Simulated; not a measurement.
# Optical spectrum of RbZnCl3 (model structure), level by level, part 2 of 2

Aim: to see which settings the spectrum of RbZnCl3 (model structure) depends on, and what each costs. The structure is a model built here, which may or may not match a known phase. It was built so: All Cd replaced by Zn and Cs replaced by Rb in the Pm-3m structure of CsCdCl3.

DFT, PBE, plane-wave PAW, default files, scalar-relativistic, independent-particle optical response without local fields.

So far, electronic dielectric constant ε∞, mean over x, y and z (by symmetry where fewer were run): step 3 (spectrum, PBE, no local fields) 3.89; step 5 (static response, r2SCAN) 3.29.

## 6. All-electron LAPW (continued)

Level of this step: DFT, PBE, all-electron LAPW, scalar-relativistic, independent-particle optical response without local fields.

The runs together. Im ε against photon energy; read off at these points:

| photon energy (eV) | base run | all-electron LAPW |
| --- | --- | --- |
| 1.0 | 0 | 0 |
| 2.0 | 0.497 | 0.0176 |
| 3.0 | 0.732 | 0.0390 |
| 4.0 | 0.839 | 0.643 |
| 5.0 | 2.30 | 2.09 |
| 5.6 | 2.84 | 2.43 |
| 6.0 | 2.45 | 1.68 |
| 7.0 | 2.44 | 2.11 |
| 8.0 | 3.53 | 4.29 |
| 8.5 | 4.33 | 4.55 |
| 9.0 | 4.12 | 4.06 |
| 9.3 | 5.15 | 4.97 |
| 9.4 | 5.10 | 5.51 |
| 10.0 | 3.62 | 3.74 |
| 11.0 | 2.84 | 2.77 |
| 12.0 | 3.65 | 3.83 |
| 13.0 | 1.96 | 1.90 |
| 14.0 | 1.26 | 1.38 |
| 15.0 | 1.36 | 1.33 |
| 16.0 | 1.71 | 2.02 |
| 17.0 | 1.87 | 1.90 |
| 17.5 | 2.19 | 2.11 |
| 18.0 | 1.52 | 1.49 |
| 19.0 | 0.954 | 0.859 |
| 20.0 | 1.04 | 1.04 |
| 21.0 | 0.515 | - |
| 22.0 | 0.465 | - |
| 23.0 | 0.285 | - |
| 24.0 | 0.321 | - |
| 25.0 | 0.322 | - |
| 26.0 | 0.162 | - |
| 27.0 | 0.181 | - |
| 28.0 | 0.117 | - |
| 29.0 | 0.0963 | - |
| 30.0 | 0.105 | - |

ε∞ goes from 3.89 to 3.86 and the least direct gap stays at 1.81 eV, at 1.9 times the base run's time. This run lacks the estimate for the higher bands; the summed bands alone gave 3.86 in the other. Part of this change is the error of a sum at mesh points without interpolation, not the method.

## 7. Strain, z +1.0 %

Deforming the cell changes overlaps and with them gaps and oscillator strengths.

This step: DFT, PBE, plane-wave PAW, default files, scalar-relativistic, independent-particle optical response without local fields.

File input.yaml:

```yaml
crystal:
  lattice:
    - [5.0076525969, 0.0, 0.0]
    - [0.0, 5.0076525969, 0.0]
    - [0.0, 0.0, 5.0577291228]
  atoms:
    - { symbol: Rb, position: [0.0, 0.0, 0.0] }
    - { symbol: Zn, position: [0.5, 0.5, 0.5] }
    - { symbol: Cl, position: [0.5, 0.5, 0.0] }
    - { symbol: Cl, position: [0.5, 0.0, 0.5] }
    - { symbol: Cl, position: [0.0, 0.5, 0.5] }
kpoints:
  mp_grid: { grid: [5, 5, 5] }
scf:
  occupations: { method: fixed }
hamiltonian:
  xc: pbe
  pseudopotentials: { kind: paw }
output:
  optics:
    e_range: [0, 40]
    de: 0.05
    sigma: 0.1
    nscf_kmesh: { grid: [6, 6, 6] }
    bands: auto
```

Run with:

```console
dft run input.yaml --threads 2 --pin off --max-ram 5120MiB --backend cpu --events-out ev --progress --plain --runs-dir out
```

Numbers of over 12 decimals in the logs are rounded to 6 here.

The log of the run:

```text
[...]
Crystal: 5 atoms, lattice volume = 126.831 Å³
Basis set: ecut = 420 eV, 2517 PW (Γ)
Bands: 26, of which v1, the nominal top of the filled ones, is band 21 counted from 1 (20 counted from 0)
[...]
k-points: 18 of 125
[...]
SCF 1 converged in 9 iterations: F = -9831.990640 eV  dr2 = 4.28e-12
[...]
SCF converged after 9 iterations
Free energy (F): -9831.990640 eV
[...]
Fermi energy:    2.733962 eV
[...]
(head of the table of spectra)
# eps_inf(xx yy zz) = 3.882520 3.882520 3.883072
# eps_inf_bands = all
# eps_inf_summed_bands(xx yy zz) = 3.861054 3.861054 3.861614
# eps_inf_completed(xx yy zz) = 3.882520 3.882520 3.883072
# k_sum = mesh_cells
# eps2_relative_error = 0.0005
# eps_inf_relative_error = 0.0037
# f_sum_n_eff(xx yy zz) = 29.540712 29.540712 29.544141 of n_electrons = 42.000000
# f_sum_n_eff_momentum_only(xx yy zz) = 36.206696 36.206696 36.199319
# n_bands = 99
# n_bands_set_by = photon_energy
# valid_up_to_ev = 37.216671
# evaluated_top_ev = 63.800000
# all_electron_strengths = true
# band_completion = completed
# lanczos_steps = 7
# wanted_up_to_ev = 27.778790
# change_inside_cells = 0.0004 (estimated)
```

Run time: 70 s. Hardware: 2 threads of Intel Xeon Platinum 8488C (Sapphire Rapids), shared host; peak memory 1.4 GiB.

Read-outs, printed or worked out from the files:

```
electronic dielectric constant ε∞, mean over x, y and z (by symmetry where fewer were run)                                                          : 3.883
absorption onset, first axis (α over 10⁴ cm⁻¹, or the direct gap if that lies higher)                                                               : 1.815 eV
main peak of Im epsilon, first axis                                                                                                                 : 9.312 eV
centre of weight of the strongest loss peak in the window                                                                                           : 22.22 eV
photocurrent from vertical transitions in a film 500 nm thick on a perfect mirror (two passes), AM1.5G, no front reflection, all carriers collected : 18.79 mA/cm²
least direct gap on the mesh                                                                                                                        : 1.766 eV
bands summed                                                                                                                                        : 99
spectra valid up to                                                                                                                                 : 37.22 eV
program's estimate of the k-sum error in Im epsilon                                                                                                 : 0.05 %
electrons in the f-sum                                                                                                                              : 29.54
```

The atoms keep their fractional positions in the strained cell; they aren't relaxed.

ε∞ hardly moves (3.886 to 3.883), the least direct gap goes from 1.81 to 1.77 eV, the onset goes from 1.85 to 1.81 eV and the main peak goes from 9.34 to 9.31 eV, at 2.2 times the base run's time.

## 8. Cost and result

Missteps, static runs and runs along another axis are left out of this table.

Times are for 2 threads of Intel Xeon Platinum 8488C (Sapphire Rapids), shared host. The series side by side:

| no. | run | least direct gap on the mesh (eV) | electronic dielectric constant ε∞, mean over x, y and z (by symmetry where fewer were run) | time | memory (GiB) |
| --- | --- | --- | --- | --- | --- |
| 1 | spectrum | 1.809 | 3.886 | 32 s | 1.0 |
| 2 | all-electron LAPW (k not converged) | 1.810 | 3.861 | 61 s | 0.75 |
| 3 | strain, z +1.0 % | 1.766 | 3.883 | 70 s | 1.4 |

## 9. Outcome

```
electronic dielectric constant ε∞, mean over x, y and z (by symmetry where fewer were run) (independent particles)                                  : 3.89
absorption onset, first axis (α over 10⁴ cm⁻¹, or the direct gap if that lies higher)                                                               : 1.85 eV
main peak of Im epsilon, first axis                                                                                                                 : 9.34 eV
centre of weight of the strongest loss peak in the window, first axis                                                                               : 22.3 eV
photocurrent from vertical transitions in a film 500 nm thick on a perfect mirror (two passes), AM1.5G, no front reflection, all carriers collected : 17.8 mA/cm²
electronic dielectric constant ε∞, mean over x, y and z (by symmetry where fewer were run) (static response, r2SCAN)                                : 3.29
```

What this shows: ε∞ changes by under 1 % in “all-electron LAPW, against the summed bands alone” and “strain, z +1.0 %”. The absorption coefficient passes 10⁴ cm⁻¹ at 1.85 eV, inside the visible range. Across the runs of step 8 the least direct gap on the mesh runs from 1.77 eV (strain, z +1.0 %) to 1.81 eV (all-electron LAPW (k not converged)), while the wall time spans a factor of 2.2. In the base spectrum excitons and phonon-assisted transitions are missing, and so are local fields; PBE gaps are as a rule too small, which pulls the onset down and ε∞ up. In the base run ε includes the program's bounded estimate of what the bands above those summed add.

[Logs are printed without paths, hosts, clocks, repeated set-up lines and the standing remarks that a program may print on its own settings, such as how far it seeks lower states.]

[Hosts, paths, dates, database ids (printed as entryN), source tags and the programs' standing remarks are cut or masked in the printed files.]
